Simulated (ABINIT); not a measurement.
# BN (Qingsongite): a self-consistent loop beyond G0W0, cycle by cycle, part 2 of 3

Aim: iterate the self-energy on BN (Qingsongite) and follow the gap from cycle to cycle.

ABINIT 10.8.3; PBE and many-body steps on it, plane waves. Known limits of the many-body steps: not at the basis limit; coarse k mesh.

So far. Step 4 (G0W0): The gap on the mesh goes from 4.53 eV to 5.95 eV, a correction of +1.42 eV. Step 5 (QSGW, cycle 1): Against G0W0 in ABINIT (6×6×6 mesh, 58 bands, screening to 217.7 eV, Godby-Needs plasmon pole), the gap moves by +0.267 eV.

## 6. Screening, 6×6×6 mesh, 58 bands, screening to 217.7 eV

This step: RPA screening on PBE, plane waves, norm-conserving pseudopotentials.

Contents of run.abi:

```
acell 3*1.0 Angstrom
rprim 
  -0.000000000000 1.807500000000 1.807500000000
  1.807500000000 0.000000000000 1.807500000000
  1.807500000000 1.807500000000 -0.000000000000
ntypat 2
znucl 5 7
natom 2
typat 1 2
xred 
  0.000000000000 0.000000000000 0.000000000000
  0.250000000000 0.250000000000 0.250000000000
pp_dirpath "pseudos"
pseudos "B.upf, N.upf"
ecut 36
ngkpt 6 6 6
nshiftk 1
shiftk 0 0 0
kptopt 1
chksymbreak 0
istwfk *1
occopt 1
irdwfk 1
optdriver 3
nband 58
ecuteps 8
inclvkb 2
awtr 1
symchi 1
gwcalctyp 28
mbpt_sciss 2.450 eV
nqptdm 1
qptdm 
  0 0 0
indata_prefix "in"
outdata_prefix "out"
tmpdata_prefix "tmp"
```

Started as:

```
$ OMP_NUM_THREADS=1 mpirun -n 4 abinit run.abi > log
```

Output:

```text
.Version 10.8.3 of ABINIT. v10.8.2 released Aug 2026.

 Symmetries : space group F-4 3 m (#216); Bravais cF (face-center cubic)
[... echo of the input left out ...]
== DATASET  1 ==================================================================
-   mpi_nproc: 4, omp_nthreads: 1 (-1 if OMP is not activated)

--- !DatasetInfo
iteration_state: {dtset: 1, }
dimensions: {natom: 2, nkpt: 16, mband: 58, nsppol: 1, nspinor: 1, nspden: 1, mpw: 869, }
cutoff_energies: {ecut:  36.0, pawecutdg:  -1.0, }
electrons: {nelect:   8.00000000E+00, charge:   0.00000000E+00, occopt:   1.00000000E+00, tsmear:   1.00000000E-02, }

 SCREENING: Calculation of the susceptibility and dielectric matrices

 Based on a program developped by R.W. Godby, V. Olevano, G. Onida, and L. Reining.
 Incorporated in ABINIT by V. Olevano, G.-M. Rignanese, and M. Torrent.
.Using double precision arithmetic ; gwpc =  8

[... cell and pseudopotentials left out ...]
--------------------------------------------------------------------------------

 ==== K-mesh for the wavefunctions ====
 Number of points in the irreducible wedge :    16
[... list of points left out ...]
 Together with 24 symmetry operations and time-reversal symmetry
 yields   216 points in the full Brillouin Zone.

 ==== Q-mesh for the screening function ====
 Number of points in the irreducible wedge :    16
[... list of points left out ...]
 Together with 24 symmetry operations and time-reversal symmetry
 yields   216 points in the full Brillouin Zone.

 setmesh: FFT mesh size selected  =    20x   20x   20
          total number of points  =         8000

 vcoul_init : cutoff-mode = AUXILIARY_FUNCTION
 q-points for optical limit:   1
     1)      0.000010    0.000020    0.000030

 Dielectric matrix will be calculated only for some
 selected q points provided by the user through the input variables
 nqptdm and qptdm

- screening: taking advantage of time-reversal symmetry
- Maximum band index for partially occupied states nbvw = 4
- Remaining bands to be divided among processors   nbcw = 54
- Number of bands treated by each node ~13

 rdqps: reading QP wavefunctions of the previous step
        looking for file in_QPS
 file not found, 1st iteration initialized with KS eigenelements

 screening : performing a first self-consistency
 update of the energies in W by a scissor operator
 applying a scissor operator of [eV] :   2.450

 Number of electrons calculated from density =    8.0000; Expected =    8.0000
 average of density, n =  0.100376
 r_s =    1.3348
 omega_plasma =   30.5612 [eV]

 calculating chi0 at frequencies [eV] :
  1    0.000000E+00    0.000000E+00
  2    0.000000E+00    3.056116E+01

--------------------------------------------------------------------------------
  q-point number  1        q = ( 0.000000, 0.000000, 0.000000) [r.l.u.]
--------------------------------------------------------------------------------
[... chi0 elements left out ...]
 For q-point:  0.000010 0.000020 0.000030
  dielectric constant =   3.8804
  dielectric constant without local fields =   4.1408

  Average fulfillment of the sum rule on Im[epsilon] for q-point    1 :     89.10  [%]
[... wings left out ...]
== END DATASET(S) ==============================================================
================================================================================

 -outvars: echo values of variables after computation  --------
           etotal      0.0000000000E+00
            nband          58
             nkpt          16
          spgroup         216
 [... the other variables as echoed above ...]

 Calculation completed.
```

Elapsed: 1.7 s, on 4 MPI ranks of Arm Neoverse V2, shared host; peak memory 0.11 GiB.

This step gave:

| Quantity | Value |
| --- | --- |
| ε∞ with local fields, on this mesh, along the program's q direction | 3.880 |
| the same without local fields | 4.141 |
| plasma frequency | 30.56 eV |
| plane waves in the screening matrix | 65 |

This screening uses the functional's bands under a rigid shift, the mean opening of the cycle before.

## 7. Screening, 6×6×6 mesh, 58 bands, screening to 217.7 eV

This step: RPA screening on PBE from quasiparticle energies and orbitals, plane waves, norm-conserving pseudopotentials.

run.abi: that of step 6 with these lines changed.

```diff
@@ -29,7 +29,21 @@
 symchi 1
+irdqps 1
 gwcalctyp 28
-mbpt_sciss 2.450 eV
-nqptdm 1
+nqptdm 15
 qptdm 
-  0 0 0
+  0.1666666667 0.0000000000 0.0000000000
+  0.3333333333 0.0000000000 0.0000000000
+  0.5000000000 0.0000000000 0.0000000000
+  0.1666666667 0.1666666667 0.0000000000
+  0.3333333333 0.1666666667 0.0000000000
+  0.5000000000 0.1666666667 0.0000000000
+  -0.3333333333 0.1666666667 0.0000000000
+  -0.1666666667 0.1666666667 0.0000000000
+  0.3333333333 0.3333333333 0.0000000000
+  0.5000000000 0.3333333333 0.0000000000
+  -0.3333333333 0.3333333333 0.0000000000
+  0.5000000000 0.5000000000 0.0000000000
+  0.5000000000 0.3333333333 0.1666666667
+  -0.3333333333 0.3333333333 0.1666666667
+  -0.3333333333 0.5000000000 0.1666666667
 indata_prefix "in"
```

Contents of mrgscr.stdin:

```
2
merged
q0_SCR
out_SCR
1
```

Started as:

```
$ OMP_NUM_THREADS=1 mpirun -n 4 abinit run.abi > log; mrgscr < mrgscr.stdin
```

Output:

```text
.Version 10.8.3 of ABINIT. v10.8.2 released Aug 2026.

 Symmetries : space group F-4 3 m (#216); Bravais cF (face-center cubic)
[... echo of the input left out ...]
== DATASET  1 ==================================================================
-   mpi_nproc: 4, omp_nthreads: 1 (-1 if OMP is not activated)

--- !DatasetInfo
iteration_state: {dtset: 1, }
dimensions: {natom: 2, nkpt: 16, mband: 58, nsppol: 1, nspinor: 1, nspden: 1, mpw: 869, }
cutoff_energies: {ecut:  36.0, pawecutdg:  -1.0, }
[...]
q-point number  1        q = ( 0.166667, 0.000000, 0.000000) [r.l.u.]
--------------------------------------------------------------------------------
[... chi0 elements left out ...]
  Average fulfillment of the sum rule on Im[epsilon] for q-point    2 :    110.55  [%]

--------------------------------------------------------------------------------
  q-point number  2        q = ( 0.333333, 0.000000, 0.000000) [r.l.u.]
--------------------------------------------------------------------------------
[... chi0 elements left out ...]
  Average fulfillment of the sum rule on Im[epsilon] for q-point    3 :    102.02  [%]

 [... 13 further q-points ...]
```

The job ended after 6.4 s (4 MPI ranks; peak memory 0.41 GiB; 25 s of CPU time).

Numbers from this step:

- plasma frequency: 30.56 eV
- plane waves in the screening matrix: 65

This screening reads the quasiparticle levels of the cycle before.

## 8. QSGW, cycle 2

The corrected levels of the last cycle go back in.

This step: QSGW on PBE, plane waves, norm-conserving pseudopotentials.

run.abi: that of step 7 with these lines changed.

```diff
@@ -23,12 +23,10 @@
 irdwfk 1
-optdriver 3
+optdriver 4
 nband 58
-ecuteps 8
-inclvkb 2
-awtr 1
-symchi 1
-irdqps 1
 gwcalctyp 28
-nqptdm 15
-qptdm 
+ecutsigx 36
+symsigma 0
+nkptgw 16
+kptgw 
+  0.0000000000 0.0000000000 0.0000000000
   0.1666666667 0.0000000000 0.0000000000
@@ -48,2 +46,24 @@
   -0.3333333333 0.5000000000 0.1666666667
+bdgw 
+  1 14
+  1 14
+  1 14
+  1 14
+  1 14
+  1 14
+  1 14
+  1 14
+  1 14
+  1 14
+  1 14
+  1 14
+  1 14
+  1 14
+  1 14
+  1 14
+ecuteps 8
+irdscr 1
+ppmodel 1
+irdqps 1
+rhoqpmix 0.3
 indata_prefix "in"
```

Started as:

```
$ OMP_NUM_THREADS=1 mpirun -n 4 abinit run.abi > log
```

Output:

```text
.Version 10.8.3 of ABINIT. v10.8.2 released Aug 2026.

 Symmetries : space group F-4 3 m (#216); Bravais cF (face-center cubic)
[... echo of the input left out ...]
== DATASET  1 ==================================================================
-   mpi_nproc: 4, omp_nthreads: 1 (-1 if OMP is not activated)

--- !DatasetInfo
iteration_state: {dtset: 1, }
dimensions: {natom: 2, nkpt: 16, mband: 58, nsppol: 1, nspinor: 1, nspden: 1, mpw: 869, }
cutoff_energies: {ecut:  36.0, pawecutdg:  -1.0, }
[...]
.  kptgw no:  3; Maximum DeltaE = (   2.419  -0.009) for band index: 13
[...]
.  kptgw no: 15; Maximum DeltaE = (   3.783   0.012) for band index: 13
.  kptgw no: 16; Maximum DeltaE = (   4.136  -0.005) for band index: 13

== END DATASET(S) ==============================================================
================================================================================

 -outvars: echo values of variables after computation  --------
           etotal      0.0000000000E+00
            nband          58
             nkpt          16
          spgroup         216
 [... the other variables as echoed above ...]

 Calculation completed.
```

It took 72 s on 4 MPI ranks; peak memory 0.64 GiB; 4.8 min of CPU time.

This step gave:

| Quantity | Value |
| --- | --- |
| quasiparticle gap on the mesh | 6.411 eV |
| gap of the density functional on the mesh | 4.535 eV |
| k of the valence top | 0, 0, 0 |
| k of the conduction bottom | 0.5, 0.5, 0 |
| least direct quasiparticle gap on the computed points | 11.48 eV |

Against the cycle before, the gap moves by +0.192 eV.

## 9. Screening, 6×6×6 mesh, 58 bands, screening to 217.7 eV

This step: RPA screening on PBE, plane waves, norm-conserving pseudopotentials.

Contents of run.abi:

```
acell 3*1.0 Angstrom
rprim 
  -0.000000000000 1.807500000000 1.807500000000
  1.807500000000 0.000000000000 1.807500000000
  1.807500000000 1.807500000000 -0.000000000000
ntypat 2
znucl 5 7
natom 2
typat 1 2
xred 
  0.000000000000 0.000000000000 0.000000000000
  0.250000000000 0.250000000000 0.250000000000
pp_dirpath "pseudos"
pseudos "B.upf, N.upf"
ecut 36
ngkpt 6 6 6
nshiftk 1
shiftk 0 0 0
kptopt 1
chksymbreak 0
istwfk *1
occopt 1
irdwfk 1
optdriver 3
nband 58
ecuteps 8
inclvkb 2
awtr 1
symchi 1
gwcalctyp 28
mbpt_sciss 2.665 eV
nqptdm 1
qptdm 
  0 0 0
indata_prefix "in"
outdata_prefix "out"
tmpdata_prefix "tmp"
```

Output:

```text
.Version 10.8.3 of ABINIT. v10.8.2 released Aug 2026.

 Symmetries : space group F-4 3 m (#216); Bravais cF (face-center cubic)
[... echo of the input left out ...]
== DATASET  1 ==================================================================
-   mpi_nproc: 4, omp_nthreads: 1 (-1 if OMP is not activated)

--- !DatasetInfo
iteration_state: {dtset: 1, }
dimensions: {natom: 2, nkpt: 16, mband: 58, nsppol: 1, nspinor: 1, nspden: 1, mpw: 869, }
cutoff_energies: {ecut:  36.0, pawecutdg:  -1.0, }
[...]
[... chi0 elements left out ...]
 For q-point:  0.000010 0.000020 0.000030
  dielectric constant =   3.8429
  dielectric constant without local fields =   4.0975

  Average fulfillment of the sum rule on Im[epsilon] for q-point    1 :     89.43  [%]
[... wings left out ...]
== END DATASET(S) ==============================================================
================================================================================

 -outvars: echo values of variables after computation  --------
           etotal      0.0000000000E+00
            nband          58
             nkpt          16
          spgroup         216
 [... the other variables as echoed above ...]

 Calculation completed.
```

Elapsed: 1.7 s, on 4 MPI ranks; peak memory 0.11 GiB.

This step gave:

```
ε∞ with local fields, on this mesh, along the program's q direction : 3.843
the same without local fields                                       : 4.098
plasma frequency                                                    : 30.56 eV
plane waves in the screening matrix                                 : 65
```

This screening uses the functional's bands under a rigid shift, the mean opening of the cycle before.

## 10. Screening, 6×6×6 mesh, 58 bands, screening to 217.7 eV

This step: RPA screening on PBE from quasiparticle energies and orbitals, plane waves, norm-conserving pseudopotentials.

run.abi: that of step 9 with these lines changed.

```diff
@@ -29,7 +29,21 @@
 symchi 1
+irdqps 1
 gwcalctyp 28
-mbpt_sciss 2.665 eV
-nqptdm 1
+nqptdm 15
 qptdm 
-  0 0 0
+  0.1666666667 0.0000000000 0.0000000000
+  0.3333333333 0.0000000000 0.0000000000
+  0.5000000000 0.0000000000 0.0000000000
+  0.1666666667 0.1666666667 0.0000000000
+  0.3333333333 0.1666666667 0.0000000000
+  0.5000000000 0.1666666667 0.0000000000
+  -0.3333333333 0.1666666667 0.0000000000
+  -0.1666666667 0.1666666667 0.0000000000
+  0.3333333333 0.3333333333 0.0000000000
+  0.5000000000 0.3333333333 0.0000000000
+  -0.3333333333 0.3333333333 0.0000000000
+  0.5000000000 0.5000000000 0.0000000000
+  0.5000000000 0.3333333333 0.1666666667
+  -0.3333333333 0.3333333333 0.1666666667
+  -0.3333333333 0.5000000000 0.1666666667
 indata_prefix "in"
```

mrgscr.stdin is that of step 7.

Started as:

```
$ OMP_NUM_THREADS=1 mpirun -n 4 abinit run.abi > log; mrgscr < mrgscr.stdin
```

Output:

```text
.Version 10.8.3 of ABINIT. v10.8.2 released Aug 2026.

 Symmetries : space group F-4 3 m (#216); Bravais cF (face-center cubic)
[... echo of the input left out ...]
== DATASET  1 ==================================================================
-   mpi_nproc: 4, omp_nthreads: 1 (-1 if OMP is not activated)

--- !DatasetInfo
iteration_state: {dtset: 1, }
dimensions: {natom: 2, nkpt: 16, mband: 58, nsppol: 1, nspinor: 1, nspden: 1, mpw: 869, }
cutoff_energies: {ecut:  36.0, pawecutdg:  -1.0, }
[...]
q-point number  1        q = ( 0.166667, 0.000000, 0.000000) [r.l.u.]
--------------------------------------------------------------------------------
[... chi0 elements left out ...]
  Average fulfillment of the sum rule on Im[epsilon] for q-point    2 :    110.52  [%]

--------------------------------------------------------------------------------
  q-point number  2        q = ( 0.333333, 0.000000, 0.000000) [r.l.u.]
--------------------------------------------------------------------------------
[... chi0 elements left out ...]
  Average fulfillment of the sum rule on Im[epsilon] for q-point    3 :    102.84  [%]

 [... 13 further q-points ...]
```

Run time: 6.3 s. Hardware: 4 MPI ranks; peak memory 0.41 GiB; 25 s of CPU time.

This step gave:

```
plasma frequency                    : 30.56 eV
plane waves in the screening matrix : 65
```

This screening reads the quasiparticle levels of the cycle before.

## 11. QSGW, cycle 3

This step: QSGW on PBE, plane waves, norm-conserving pseudopotentials.

run.abi: that of step 10 with these lines changed.

```diff
@@ -23,12 +23,10 @@
 irdwfk 1
-optdriver 3
+optdriver 4
 nband 58
-ecuteps 8
-inclvkb 2
-awtr 1
-symchi 1
-irdqps 1
 gwcalctyp 28
-nqptdm 15
-qptdm 
+ecutsigx 36
+symsigma 0
+nkptgw 16
+kptgw 
+  0.0000000000 0.0000000000 0.0000000000
   0.1666666667 0.0000000000 0.0000000000
@@ -48,2 +46,24 @@
   -0.3333333333 0.5000000000 0.1666666667
+bdgw 
+  1 14
+  1 14
+  1 14
+  1 14
+  1 14
+  1 14
+  1 14
+  1 14
+  1 14
+  1 14
+  1 14
+  1 14
+  1 14
+  1 14
+  1 14
+  1 14
+ecuteps 8
+irdscr 1
+ppmodel 1
+irdqps 1
+rhoqpmix 0.3
 indata_prefix "in"
```

Started as:

```
$ OMP_NUM_THREADS=1 mpirun -n 4 abinit run.abi > log
```

Output:

```text
.Version 10.8.3 of ABINIT. v10.8.2 released Aug 2026.

 Symmetries : space group F-4 3 m (#216); Bravais cF (face-center cubic)
[... echo of the input left out ...]
== DATASET  1 ==================================================================
-   mpi_nproc: 4, omp_nthreads: 1 (-1 if OMP is not activated)

--- !DatasetInfo
iteration_state: {dtset: 1, }
dimensions: {natom: 2, nkpt: 16, mband: 58, nsppol: 1, nspinor: 1, nspden: 1, mpw: 869, }
cutoff_energies: {ecut:  36.0, pawecutdg:  -1.0, }
[...]
.  kptgw no:  3; Maximum DeltaE = (  -0.677  -0.050) for band index: 14
[...]
.  kptgw no: 15; Maximum DeltaE = (  -1.168  -0.061) for band index: 13
.  kptgw no: 16; Maximum DeltaE = (  -1.542  -0.080) for band index: 13

== END DATASET(S) ==============================================================
================================================================================

 -outvars: echo values of variables after computation  --------
           etotal      0.0000000000E+00
            nband          58
             nkpt          16
          spgroup         216
 [... the other variables as echoed above ...]

 Calculation completed.
```

Elapsed: 70 s, on 4 MPI ranks; peak memory 0.64 GiB; 4.7 min of CPU time.

Numbers from this step:

```
quasiparticle gap on the mesh                         : 6.581 eV
gap of the density functional on the mesh             : 4.535 eV
k of the valence top                                  : 0, 0, 0
k of the conduction bottom                            : 0.5, 0.5, 0
least direct quasiparticle gap on the computed points : 11.70 eV
```

Against the cycle before, the gap moves by +0.170 eV.

## 12. Screening, 6×6×6 mesh, 58 bands, screening to 217.7 eV

This step: RPA screening on PBE, plane waves, norm-conserving pseudopotentials.

Contents of run.abi:

```
acell 3*1.0 Angstrom
rprim 
  -0.000000000000 1.807500000000 1.807500000000
  1.807500000000 0.000000000000 1.807500000000
  1.807500000000 1.807500000000 -0.000000000000
ntypat 2
znucl 5 7
natom 2
typat 1 2
xred 
  0.000000000000 0.000000000000 0.000000000000
  0.250000000000 0.250000000000 0.250000000000
pp_dirpath "pseudos"
pseudos "B.upf, N.upf"
ecut 36
ngkpt 6 6 6
nshiftk 1
shiftk 0 0 0
kptopt 1
chksymbreak 0
istwfk *1
occopt 1
irdwfk 1
optdriver 3
nband 58
ecuteps 8
inclvkb 2
awtr 1
symchi 1
gwcalctyp 28
mbpt_sciss 2.822 eV
nqptdm 1
qptdm 
  0 0 0
indata_prefix "in"
outdata_prefix "out"
tmpdata_prefix "tmp"
```

Output:

```text
.Version 10.8.3 of ABINIT. v10.8.2 released Aug 2026.

 Symmetries : space group F-4 3 m (#216); Bravais cF (face-center cubic)
[... echo of the input left out ...]
== DATASET  1 ==================================================================
-   mpi_nproc: 4, omp_nthreads: 1 (-1 if OMP is not activated)

--- !DatasetInfo
iteration_state: {dtset: 1, }
dimensions: {natom: 2, nkpt: 16, mband: 58, nsppol: 1, nspinor: 1, nspden: 1, mpw: 869, }
cutoff_energies: {ecut:  36.0, pawecutdg:  -1.0, }
[...]
[... chi0 elements left out ...]
 For q-point:  0.000010 0.000020 0.000030
  dielectric constant =   3.8161
  dielectric constant without local fields =   4.0667

  Average fulfillment of the sum rule on Im[epsilon] for q-point    1 :     89.68  [%]
[... wings left out ...]
== END DATASET(S) ==============================================================
================================================================================

 -outvars: echo values of variables after computation  --------
           etotal      0.0000000000E+00
            nband          58
             nkpt          16
          spgroup         216
 [... the other variables as echoed above ...]

 Calculation completed.
```

The job ended after 1.7 s (4 MPI ranks; peak memory 0.11 GiB; 6.6 s of CPU time).

This step gave:

```
ε∞ with local fields, on this mesh, along the program's q direction : 3.816
the same without local fields                                       : 4.067
plasma frequency                                                    : 30.56 eV
plane waves in the screening matrix                                 : 65
```

This screening uses the functional's bands under a rigid shift, the mean opening of the cycle before.

(Part 2 of 3 ends here.)

[Paths, hosts, dates, memory and timing lines, banners, echoed tables and standing remarks are left out of the program output.]

[Logs are printed without paths, hosts, clocks, repeated set-up lines and the standing remarks that a program may print on its own settings, such as how far it seeks lower states.]

[Runs of the session that timed out or met a known fault of the program may be left out.]

[Hosts, paths, dates, database ids (printed as entryN), source tags and the programs' standing remarks are cut or masked in the printed files.]

[G0W0 gaps are taken among the corrected bands and points alone; a level outside them can change the order at an edge.]

[Where the unnamed code stands beside ABINIT at settings called matched, ABINIT's density can come from a denser mesh and the files from another edition; pairs whose starting gaps differed by over 0.03 eV were left out, so agreement reads better than it is.]
